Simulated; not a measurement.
HgTe (Coloradoite, F-43m), space group F-43m: vibrational modes at Γ.

Level of theory: DFT PBEsol, scalar-relativistic, plane waves, PAW. Settings: cutoff 420 eV, 14×14×14 k-mesh, Methfessel-Paxton occupations, smearing width 0.2 eV, PAW set soft 2. Where the functional closes the gap at Γ, the partly filled states at that one point of a Γ-centred mesh soften the zone-centre modes by up to a few per cent. With no gap, or one that is small against the smearing, the frequencies hang on the k mesh and the smearing, most of all near Kohn anomalies. A semilocal functional can close a gap that the real compound would have, so the metallic treatment may be an artefact of the level. Spin-orbit coupling is left out, which can matter for the heavy elements here.

The database entry behind the starting cell differs from later determinations by our own check (about 0.5 % short), so it need not match the best structure at ambient conditions.

Patterns of degenerate modes are one choice out of their space. Modes at Γ, with each element's share of the kinetic energy:

```csv
mode,frequency (cm⁻¹),symmetry,Hg %,Te %
1,0.0,acoustic,61,39
2,0.0,acoustic,61,39
3,0.0,acoustic,61,39
4,108.9,T2,39,61
5,108.9,T2,39,61
6,108.9,T2,39,61
```

Displacements in mode 4 (108.9 cm⁻¹), the largest set to 1:
```
Hg1  0.00 -0.13 -0.64
Te2  0.00  0.20  1.00
```

Describe the result.

The highest mode in this list at Γ, 108.9 cm⁻¹, has its largest share on Te (61 % of the kinetic energy). 2 atoms give 6 modes, of which three are translations at zero and 3 are optical. In the optical mode the centre of mass rests, so Te takes the share M(Hg)/(M(Te) + M(Hg)) = 61 % of the kinetic energy.

Measured cost: 19 s on 4 threads of AMD EPYC 9B14 (Zen 4), shared host (DFPT phonons, PBEsol, HgTe, 2 atoms, k-mesh 14×14×14, cutoff 420 eV).

[Logs are printed without paths, hosts, clocks, repeated set-up lines and the standing remarks that a program may print on its own settings, such as how far it seeks lower states.]

[Hosts, paths, dates, database ids (printed as entryN), source tags and the programs' standing remarks are cut or masked in the printed files.]
